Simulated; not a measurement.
## Preparing Al2O3 (R-3c) as a host crystal

Aim: the runs on the perfect crystal Al2O3 (R-3c) that a defect calculation needs first.

Method: plane-wave PAW DFT, PBEsol; relaxation of the defect-free supercell from its symmetric sites; PAW set soft_1, in the first sound run; inputs show where later runs differ.

### Step 1. The structure

The cell holds 80 atoms: 32 Al and 48 O. Cell: a = 10.278 Å, b = 10.278 Å, c = 10.278 Å, α = 55.3°, β = 55.3°, γ = 55.3°.

### Step 2. Defect free supercell relaxed from its symmetric sites

This cell, the one that will hold the defects, is built from the relaxed host. Its coarser k-points can move the atoms a little, so it is relaxed from the symmetric sites, as the reference for the test of stability.

Input file pristine.symmetric/input.yaml:

```yaml
crystal:
  lattice:
    - [4.7733053271, 2.7558691155, 8.6752450701]
    - [-4.7733053271, 2.7558691155, 8.6752450701]
    - [0.0, -5.5117382311, 8.6752450701]
  atoms:
    - { symbol: Al, position: [0.3239765989, 0.3239765989, 0.3239765989] }
    - { symbol: Al, position: [0.4260234011, 0.4260234011, 0.4260234011] }
    - { symbol: Al, position: [0.0739765989, 0.0739765989, 0.0739765989] }
    - { symbol: Al, position: [0.1760234011, 0.1760234011, 0.1760234011] }
    - { symbol: O, position: [0.2220841528, 0.0279158472, 0.375] }
    - { symbol: O, position: [0.4720841528, 0.125, 0.2779158472] }
    - { symbol: O, position: [0.0279158472, 0.375, 0.2220841528] }
    - { symbol: O, position: [0.375, 0.2220841528, 0.0279158472] }
    - { symbol: O, position: [0.125, 0.2779158472, 0.4720841528] }
    - { symbol: O, position: [0.2779158472, 0.4720841528, 0.125] }
    - { symbol: Al, position: [0.3239765989, 0.3239765989, 0.8239765989] }
    - { symbol: Al, position: [0.4260234011, 0.4260234011, 0.9260234011] }
    - { symbol: Al, position: [0.0739765989, 0.0739765989, 0.5739765989] }
    - { symbol: Al, position: [0.1760234011, 0.1760234011, 0.6760234011] }
    - { symbol: O, position: [0.2220841528, 0.0279158472, 0.875] }
    - { symbol: O, position: [0.4720841528, 0.125, 0.7779158473] }
    - { symbol: O, position: [0.0279158472, 0.375, 0.7220841528] }
    - { symbol: O, position: [0.375, 0.2220841528, 0.5279158472] }
    - { symbol: O, position: [0.125, 0.2779158472, 0.9720841528] }
    - { symbol: O, position: [0.2779158472, 0.4720841528, 0.625] }
    - { symbol: Al, position: [0.3239765989, 0.8239765989, 0.3239765989] }
    - { symbol: Al, position: [0.4260234011, 0.9260234011, 0.4260234011] }
    - { symbol: Al, position: [0.0739765989, 0.5739765989, 0.0739765989] }
    - { symbol: Al, position: [0.1760234011, 0.6760234011, 0.1760234011] }
    - { symbol: O, position: [0.2220841528, 0.5279158472, 0.375] }
    - { symbol: O, position: [0.4720841528, 0.625, 0.2779158472] }
    - { symbol: O, position: [0.0279158472, 0.875, 0.2220841528] }
    - { symbol: O, position: [0.375, 0.7220841528, 0.0279158472] }
    - { symbol: O, position: [0.125, 0.7779158473, 0.4720841528] }
    - { symbol: O, position: [0.2779158472, 0.9720841528, 0.125] }
    - { symbol: Al, position: [0.3239765989, 0.8239765989, 0.8239765989] }
    - { symbol: Al, position: [0.4260234011, 0.9260234011, 0.9260234011] }
    - { symbol: Al, position: [0.0739765989, 0.5739765989, 0.5739765989] }
    - { symbol: Al, position: [0.1760234011, 0.6760234011, 0.6760234011] }
    - { symbol: O, position: [0.2220841528, 0.5279158472, 0.875] }
    - { symbol: O, position: [0.4720841528, 0.625, 0.7779158473] }
    - { symbol: O, position: [0.0279158472, 0.875, 0.7220841528] }
    - { symbol: O, position: [0.375, 0.7220841528, 0.5279158472] }
    - { symbol: O, position: [0.125, 0.7779158473, 0.9720841528] }
    - { symbol: O, position: [0.2779158472, 0.9720841528, 0.625] }
    - { symbol: Al, position: [0.8239765989, 0.3239765989, 0.3239765989] }
    - { symbol: Al, position: [0.9260234011, 0.4260234011, 0.4260234011] }
    - { symbol: Al, position: [0.5739765989, 0.0739765989, 0.0739765989] }
    - { symbol: Al, position: [0.6760234011, 0.1760234011, 0.1760234011] }
    - { symbol: O, position: [0.7220841528, 0.0279158472, 0.375] }
    - { symbol: O, position: [0.9720841528, 0.125, 0.2779158472] }
    - { symbol: O, position: [0.5279158472, 0.375, 0.2220841528] }
    - { symbol: O, position: [0.875, 0.2220841528, 0.0279158472] }
    - { symbol: O, position: [0.625, 0.2779158472, 0.4720841528] }
    - { symbol: O, position: [0.7779158473, 0.4720841528, 0.125] }
    - { symbol: Al, position: [0.8239765989, 0.3239765989, 0.8239765989] }
    - { symbol: Al, position: [0.9260234011, 0.4260234011, 0.9260234011] }
    - { symbol: Al, position: [0.5739765989, 0.0739765989, 0.5739765989] }
    - { symbol: Al, position: [0.6760234011, 0.1760234011, 0.6760234011] }
    - { symbol: O, position: [0.7220841528, 0.0279158472, 0.875] }
    - { symbol: O, position: [0.9720841528, 0.125, 0.7779158473] }
    - { symbol: O, position: [0.5279158472, 0.375, 0.7220841528] }
    - { symbol: O, position: [0.875, 0.2220841528, 0.5279158472] }
    - { symbol: O, position: [0.625, 0.2779158472, 0.9720841528] }
    - { symbol: O, position: [0.7779158473, 0.4720841528, 0.625] }
    - { symbol: Al, position: [0.8239765989, 0.8239765989, 0.3239765989] }
    - { symbol: Al, position: [0.9260234011, 0.9260234011, 0.4260234011] }
    - { symbol: Al, position: [0.5739765989, 0.5739765989, 0.0739765989] }
    - { symbol: Al, position: [0.6760234011, 0.6760234011, 0.1760234011] }
    - { symbol: O, position: [0.7220841528, 0.5279158472, 0.375] }
    - { symbol: O, position: [0.9720841528, 0.625, 0.2779158472] }
    - { symbol: O, position: [0.5279158472, 0.875, 0.2220841528] }
    - { symbol: O, position: [0.875, 0.7220841528, 0.0279158472] }
    - { symbol: O, position: [0.625, 0.7779158473, 0.4720841528] }
    - { symbol: O, position: [0.7779158473, 0.9720841528, 0.125] }
    - { symbol: Al, position: [0.8239765989, 0.8239765989, 0.8239765989] }
    - { symbol: Al, position: [0.9260234011, 0.9260234011, 0.9260234011] }
    - { symbol: Al, position: [0.5739765989, 0.5739765989, 0.5739765989] }
    - { symbol: Al, position: [0.6760234011, 0.6760234011, 0.6760234011] }
    - { symbol: O, position: [0.7220841528, 0.5279158472, 0.875] }
    - { symbol: O, position: [0.9720841528, 0.625, 0.7779158473] }
    - { symbol: O, position: [0.5279158472, 0.875, 0.7220841528] }
    - { symbol: O, position: [0.875, 0.7220841528, 0.5279158472] }
    - { symbol: O, position: [0.625, 0.7779158473, 0.9720841528] }
    - { symbol: O, position: [0.7779158473, 0.9720841528, 0.625] }
basis:
  ecutwfc: 420
  xc_grid: 2
hamiltonian:
  xc: pbesol
  pseudopotentials: { kind: paw, paw: { folder: soft_1 }, xc_functional: pbe }
kpoints:
  mp_grid: { grid: [1, 1, 1], shift: [0.25, 0.25, 0.25] }
scf:
  occupations: { method: fermi_dirac, width: 0.01 }
  max_iter: 80
output:
  forces: true
relax:
  f_tol: 0.01
  max_steps: 60
  escape_saddle: false
checkpoint:
  write: "../pristine.symmetric.run"
  compress: false
  write_wavefunctions: false
  write_every: 100000
```

The run is started by

```bash
$ dft run input.yaml --threads 4 --pin off --max-ram 7536MiB --backend cpu --events-out ev --progress --plain --runs-dir out
```

Numbers of over 12 decimals in the logs are rounded to 6 here.

The log of the run:

```text
[... repeated set-up lines and file paths are left out, and long positions are rounded to six places ...]
Engine: dft, aarch64-unknown-linux-gnu
Pseudopotentials: kind: paw
Pseudopotential: Al, paw, valence charge 3, recommended cutoff 420 eV (normal), soft_1/Al.paw
Pseudopotential: O, paw, valence charge 6, recommended cutoff 420 eV (normal), soft_1/O.paw
Functional definition: PBEsol
  exchange = pbesol_x
  correlation = pbesol_c
Crystal: 80 atoms, lattice volume = 684.717 Å³
Basis set: ecut = 420 eV, 13355 PW (Γ), exchange–correlation on 144×144×144 points (8 copies of the dense FFT grid, shifted against one another)
Bands: 272, of which v1, the nominal top of the filled ones, is band 192 counted from 1 (191 counted from 0)
Symmetry: 96 space group operations
Space group: R-3c (ITA 167), of the structure as read, at distance tolerance 8.8e-5 Å
k-points: 1
Non-local potential: Al, projectors of the file, l = 0: 2, l = 1: 2, l = 2: 1
Non-local potential: O, projectors of the file, l = 0: 2, l = 1: 2, l = 2: 1
PAW form: soft (Blöchl's): semilocal exchange-correlation on the pseudo side does not see the compensation charge
PAW frozen core: Al, regenerated for the run's functional, and the local potential with it (the file was generated under x = pbe(κ = 0.804, μ = 0.219515), c = pbe(β = 0.066725))
PAW frozen core: O, regenerated for the run's functional, and the local potential with it (the file was generated under x = pbe(κ = 0.804, μ = 0.219515), c = pbe(β = 0.066725))
PAW one-centre angular grid: Al, 110 points (default); XC on 64 Gauss nodes
PAW one-centre angular grid: O, 110 points (default); XC on 64 Gauss nodes
Initial density: superposition of atomic densities (chi_scale 0.1, normalization cell, long waves kept (reshape's long-wave potential 0.00 eV rms))
Initial wavefunctions: pseudopotential atomic-orbital guess
Functional: x = pbesol(κ = 0.804, μ = 0.123457), c = pbesol(β = 0.046)
SCF iter   1: F=—  HF=-43856.742972 eV  |F-HF|=—  |Δ(HF+E_count)|=         —  Δρ=1.18e-1  dr2=9.07e1  ethr=3.10e-3  ⟨swp⟩=6.0  Hψ=1143  notcnv=0  defer=37
preconditioner: auto → Resta (q_TF=auto, 2.478 Å⁻¹)  ε∞=3.3  [insulator: Δε(μ)=7.317 eV  Ē_g=18.249 eV  σ=0.010 eV  W_gap=1.00  n_scr=174 (ndim 8)  ℏωp=27.8 eV  f_vac=0.000  D(μ)=0.00/eV (n_scr^D=0)  ε∞_Penn≈3.3]
SCF iter   2: F=—  HF=-43832.360194 eV  |F-HF|=—  |Δ(HF+E_count)|=    2.44e1  Δρ=4.15e-2  dr2=5.89e0  ethr=3.10e-3  ⟨swp⟩=3.0  Hψ=509  notcnv=0  defer=76
SCF iter   3: F=—  HF=-43831.116127 eV  |F-HF|=—  |Δ(HF+E_count)|=    1.24e0  Δρ=2.06e-2  dr2=1.65e0  ethr=1.53e-3  ⟨swp⟩=2.0  Hψ=199  notcnv=0  defer=76
SCF iter   4: F=—  HF=-43830.843511 eV  |F-HF|=—  |Δ(HF+E_count)|=   2.73e-1  Δρ=1.36e-3  dr2=6.89e-3  ethr=4.29e-4  ⟨swp⟩=3.0  Hψ=388  notcnv=0  defer=76
SCF iter   5: F=—  HF=-43830.849449 eV  |F-HF|=—  |Δ(HF+E_count)|=   5.94e-3  Δρ=1.59e-4  dr2=1.89e-4  ethr=1.79e-6  ⟨swp⟩=2.0  Hψ=343  notcnv=0  defer=76
SCF iter   6: F=—  HF=-43830.849880 eV  |F-HF|=—  |Δ(HF+E_count)|=   4.31e-4  Δρ=4.04e-5  dr2=1.21e-5  ethr=4.93e-8  ⟨swp⟩=2.0  Hψ=446  notcnv=0  defer=76
SCF iter   7: F=-43830.849887 eV  HF=-43830.849887 eV  |F-HF|=2.91e-8  |Δ(HF+E_count)|=   7.10e-6  Δρ=4.38e-6  dr2=8.50e-8  ethr=6.51e-10  ⟨swp⟩=4.0  Hψ=799  notcnv=0
SCF 1 converged in 7 iterations: F = -43830.849887 eV  dr2 = 8.50e-8
  greatest PAW one-centre occupation: 0.856 electrons in one spin orbital (limit 2), on the O atom at site 79 (counted from 0), in its partial waves of l = 0
relax step   1: F+E_penalty+E_count = -43830.84988718 eV  Δ(F+E_penalty+E_count) = +0.000e0 eV  max|allowed force component| = 9.305e-3 eV/Å  Δτ_max = 0.0000 Å  (7 SCF iters, dr2 threshold 2.50e-6 eV, accepted)
Initial density: handed on by an earlier stage of this run
Initial wavefunctions: those handed on with the density
iter 1 solved again at ethr=2.22e-11 eV; its pass at ethr=3.10e-3 eV (dr2=8.51e-8 eV) is discarded
SCF iter   1: F=—  HF=-43830.849885 eV  |F-HF|=—  |Δ(HF+E_count)|=         —  Δρ=4.39e-6  dr2=8.50e-8  ethr=2.22e-11  ⟨swp⟩=3.0  Hψ=720  notcnv=0  defer=73
SCF iter   2: F=-43830.849887 eV  HF=-43830.849887 eV  |F-HF|=1.24e-8  |Δ(HF+E_count)|=   2.57e-6  Δρ=2.56e-6  dr2=3.41e-8  ethr=2.21e-11  ⟨swp⟩=3.0  Hψ=532  notcnv=0
SCF 2 converged in 2 iterations: F = -43830.849887 eV  dr2 = 3.41e-8
relax step   2: F+E_penalty+E_count = -43830.84988719 eV  Δ(F+E_penalty+E_count) = -3.885e-9 eV  max|allowed force component| = 9.305e-3 eV/Å  Δτ_max = 0.0000 Å  (2 SCF iters, accepted)
SCF converged after 2 iterations
Free energy (F): -43830.849887 eV
Harris-Foulkes:  -43830.849887 eV  (|F-HF|=1.24e-8)
Internal energy: -43830.849887 eV  (E = F + TS)
E sigma→0 (E₀):  -43830.849887 eV
Fermi energy:    10.655657 eV
--- Per-component energies (eV) ---
  E_band       = 453.125841
  E_kinetic    = 9091.592788
  E_local      = -15695.948507  (includes V_loc(G=0)·N_el)
  E_nonlocal   = 2826.853228
  E_hartree    = 5935.229461
  E_xc         = -4679.576043
  E_vxc        = -5413.929288  (∫ρ·V_xc dr)
  E_paw        = -22179.058054  (= ΣΔE_a)
  E_vpaw       = -2225.936607  (= ΣTr[D̂ρ^β])
  E_aug_tail   = 0.038088  (compensation charges beyond the density's cutoff)
  E_ewald      = -19132.287117
  E_core_change = 2.306270  (= ΣΔE_core)
  E_smearing   = -0.000000  (= −TS)
  E_closure    = -0.000000  (closes the sum)
  Σ components = -43830.849887   (vs F -43830.849887, Δ=0.00e0)
--- Forces (eV/Å), atoms counted from 1 ---
  atom   1  Al     0.00000000     0.00000000    -0.00407119
  atom   2  Al     0.00000000    -0.00000000     0.00407119
  atom   3  Al    -0.00000000     0.00000000    -0.00407119
  atom   4  Al    -0.00000000    -0.00000000     0.00407119
  atom   5  O     -0.00930546    -0.00000000    -0.00000000
  atom   6  O     -0.00465273    -0.00805876    -0.00000000
  atom   7  O      0.00465273     0.00805876     0.00000000
  atom   8  O      0.00465273    -0.00805876    -0.00000000
  atom   9  O     -0.00465273     0.00805876     0.00000000
  atom  10  O      0.00930546     0.00000000     0.00000000
  atom  11  Al     0.00000000     0.00000000    -0.00407119
  atom  12  Al     0.00000000    -0.00000000     0.00407119
  atom  13  Al    -0.00000000     0.00000000    -0.00407119
  atom  14  Al    -0.00000000    -0.00000000     0.00407119
  atom  15  O     -0.00930546    -0.00000000    -0.00000000
  atom  16  O     -0.00465273    -0.00805876    -0.00000000
  atom  17  O      0.00465273     0.00805876     0.00000000
  atom  18  O      0.00465273    -0.00805876    -0.00000000
  atom  19  O     -0.00465273     0.00805876     0.00000000
  atom  20  O      0.00930546     0.00000000     0.00000000
  atom  21  Al     0.00000000     0.00000000    -0.00407119
  atom  22  Al     0.00000000    -0.00000000     0.00407119
  atom  23  Al    -0.00000000     0.00000000    -0.00407119
  atom  24  Al    -0.00000000    -0.00000000     0.00407119
  atom  25  O     -0.00930546    -0.00000000    -0.00000000
  atom  26  O     -0.00465273    -0.00805876    -0.00000000
  atom  27  O      0.00465273     0.00805876     0.00000000
  atom  28  O      0.00465273    -0.00805876    -0.00000000
  atom  29  O     -0.00465273     0.00805876     0.00000000
  atom  30  O      0.00930546     0.00000000     0.00000000
  atom  31  Al     0.00000000     0.00000000    -0.00407119
  atom  32  Al     0.00000000    -0.00000000     0.00407119
  atom  33  Al    -0.00000000     0.00000000    -0.00407119
  atom  34  Al    -0.00000000    -0.00000000     0.00407119
  atom  35  O     -0.00930546    -0.00000000    -0.00000000
  atom  36  O     -0.00465273    -0.00805876    -0.00000000
  atom  37  O      0.00465273     0.00805876     0.00000000
  atom  38  O      0.00465273    -0.00805876    -0.00000000
  atom  39  O     -0.00465273     0.00805876     0.00000000
  atom  40  O      0.00930546     0.00000000     0.00000000
[...]
atom  69  O     -0.00465273     0.00805876     0.00000000
  atom  70  O      0.00930546     0.00000000     0.00000000
  atom  71  Al     0.00000000     0.00000000    -0.00407119
  atom  72  Al     0.00000000    -0.00000000     0.00407119
  atom  73  Al    -0.00000000     0.00000000    -0.00407119
  atom  74  Al    -0.00000000    -0.00000000     0.00407119
  atom  75  O     -0.00930546    -0.00000000    -0.00000000
  atom  76  O     -0.00465273    -0.00805876    -0.00000000
  atom  77  O      0.00465273     0.00805876     0.00000000
  atom  78  O      0.00465273    -0.00805876    -0.00000000
  atom  79  O     -0.00465273     0.00805876     0.00000000
  atom  80  O      0.00930546     0.00000000     0.00000000
  max |Σ_I F_I| component: 4.86e-17 eV/Å
--- Relaxed structure (2 steps of the walk, 2 accepted, 0 SCFs on fresh bases) ---
  F+E_penalty+E_count = -43830.84988719 eV   max|allowed force component| = 9.305e-3 eV/Å
  atoms:
    - { symbol: Al, position: [0.323977, 0.323977, 0.323977] }
    - { symbol: Al, position: [0.426023, 0.426023, 0.4260234011] }
    - { symbol: Al, position: [0.073977, 0.073977, 0.073977] }
    - { symbol: Al, position: [0.176023, 0.176023, 0.176023] }
    - { symbol: O, position: [0.222084, 0.027916, 0.375] }
    - { symbol: O, position: [0.472084, 0.125000, 0.277916] }
    - { symbol: O, position: [0.027916, 0.375, 0.222084] }
    - { symbol: O, position: [0.375, 0.222084, 0.027916] }
    - { symbol: O, position: [0.125000, 0.277916, 0.472084] }
    - { symbol: O, position: [0.277916, 0.472084, 0.125000] }
    - { symbol: Al, position: [0.323977, 0.323977, 0.8239765989] }
    - { symbol: Al, position: [0.426023, 0.426023, 0.926023] }
    - { symbol: Al, position: [0.0739765989, 0.0739765989, 0.5739765989] }
    - { symbol: Al, position: [0.176023, 0.176023, 0.6760234011] }
    - { symbol: O, position: [0.222084, 0.027916, 0.875000] }
    - { symbol: O, position: [0.472084, 0.125000, 0.777916] }
    - { symbol: O, position: [0.027916, 0.375, 0.722084] }
    - { symbol: O, position: [0.375, 0.222084, 0.527916] }
    - { symbol: O, position: [0.125, 0.277916, 0.972084] }
    - { symbol: O, position: [0.277916, 0.472084, 0.625] }
    - { symbol: Al, position: [0.3239765989, 0.823977, 0.323977] }
    - { symbol: Al, position: [0.426023, 0.9260234011, 0.426023] }
    - { symbol: Al, position: [0.073977, 0.573977, 0.073977] }
    - { symbol: Al, position: [0.176023, 0.6760234011, 0.176023] }
    - { symbol: O, position: [0.222084, 0.527916, 0.375000] }
    - { symbol: O, position: [0.472084, 0.625, 0.277916] }
    - { symbol: O, position: [0.027916, 0.875, 0.222084] }
    - { symbol: O, position: [0.375, 0.722084, 0.027916] }
    - { symbol: O, position: [0.125000, 0.777916, 0.472084] }
    - { symbol: O, position: [0.277916, 0.972084, 0.125] }
    - { symbol: Al, position: [0.323977, 0.8239765989, 0.8239765989] }
    - { symbol: Al, position: [0.426023, 0.926023, 0.9260234011] }
    - { symbol: Al, position: [0.073977, 0.573977, 0.5739765989] }
    - { symbol: Al, position: [0.176023, 0.676023, 0.676023] }
    - { symbol: O, position: [0.222084, 0.527916, 0.875] }
    - { symbol: O, position: [0.472084, 0.625, 0.777916] }
    - { symbol: O, position: [0.027916, 0.875, 0.722084] }
    - { symbol: O, position: [0.375, 0.722084, 0.527916] }
    - { symbol: O, position: [0.125, 0.777916, 0.972084] }
    - { symbol: O, position: [0.277916, 0.972084, 0.625000] }
    - { symbol: Al, position: [0.823977, 0.3239765989, 0.323977] }
    - { symbol: Al, position: [0.9260234011, 0.426023, 0.426023] }
    - { symbol: Al, position: [0.573977, 0.073977, 0.073977] }
    - { symbol: Al, position: [0.6760234011, 0.176023, 0.176023] }
    - { symbol: O, position: [0.722084, 0.027916, 0.375000] }
    - { symbol: O, position: [0.972084, 0.125, 0.277916] }
    - { symbol: O, position: [0.527916, 0.375, 0.222084] }
    - { symbol: O, position: [0.875, 0.222084, 0.027916] }
    - { symbol: O, position: [0.625000, 0.277916, 0.472084] }
    - { symbol: O, position: [0.777916, 0.472084, 0.125000] }
    - { symbol: Al, position: [0.8239765989, 0.323977, 0.8239765989] }
    - { symbol: Al, position: [0.926023, 0.426023, 0.9260234011] }
    - { symbol: Al, position: [0.573977, 0.073977, 0.5739765989] }
    - { symbol: Al, position: [0.676023, 0.176023, 0.676023] }
    - { symbol: O, position: [0.722084, 0.027916, 0.875] }
    - { symbol: O, position: [0.972084, 0.125000, 0.777916] }
    - { symbol: O, position: [0.527916, 0.375000, 0.722084] }
    - { symbol: O, position: [0.875, 0.222084, 0.527916] }
    - { symbol: O, position: [0.625000, 0.277916, 0.972084] }
    - { symbol: O, position: [0.777916, 0.472084, 0.625000] }
    - { symbol: Al, position: [0.823977, 0.823977, 0.323977] }
    - { symbol: Al, position: [0.9260234011, 0.9260234011, 0.426023] }
    - { symbol: Al, position: [0.5739765989, 0.5739765989, 0.073977] }
    - { symbol: Al, position: [0.6760234011, 0.6760234011, 0.176023] }
    - { symbol: O, position: [0.722084, 0.527916, 0.375000] }
    - { symbol: O, position: [0.972084, 0.625, 0.277916] }
    - { symbol: O, position: [0.527916, 0.875, 0.222084] }
    - { symbol: O, position: [0.875, 0.722084, 0.027916] }
    - { symbol: O, position: [0.625000, 0.777916, 0.472084] }
    - { symbol: O, position: [0.777916, 0.972084, 0.125000] }
    - { symbol: Al, position: [0.8239765989, 0.8239765989, 0.8239765989] }
    - { symbol: Al, position: [0.926023, 0.926023, 0.9260234011] }
    - { symbol: Al, position: [0.573977, 0.573977, 0.5739765989] }
    - { symbol: Al, position: [0.676023, 0.676023, 0.676023] }
    - { symbol: O, position: [0.722084, 0.527916, 0.875] }
    - { symbol: O, position: [0.972084, 0.625000, 0.777916] }
    - { symbol: O, position: [0.527916, 0.875, 0.722084] }
    - { symbol: O, position: [0.875, 0.722084, 0.527916] }
    - { symbol: O, position: [0.625000, 0.777916, 0.972084] }
    - { symbol: O, position: [0.777916, 0.972084, 0.625] }
```

It took 8.8 s on 4 threads of Arm Neoverse V1, shared host; peak memory 1.3 GiB.

No atom moved by 0.005 Å in the relaxation.

(Part 1 of 2 ends here.)

[Logs are printed without paths, hosts, clocks, repeated set-up lines and the standing remarks that a program may print on its own settings, such as how far it seeks lower states.]

[Hosts, paths, dates, database ids (printed as entryN), source tags and the programs' standing remarks are cut or masked in the printed files.]

[Runs of the host that timed out are not shown.]

[For some hosts the program warned that the k-mesh of the response run may be too coarse for force constants and the static dielectric constant; such warnings are not always shown.]
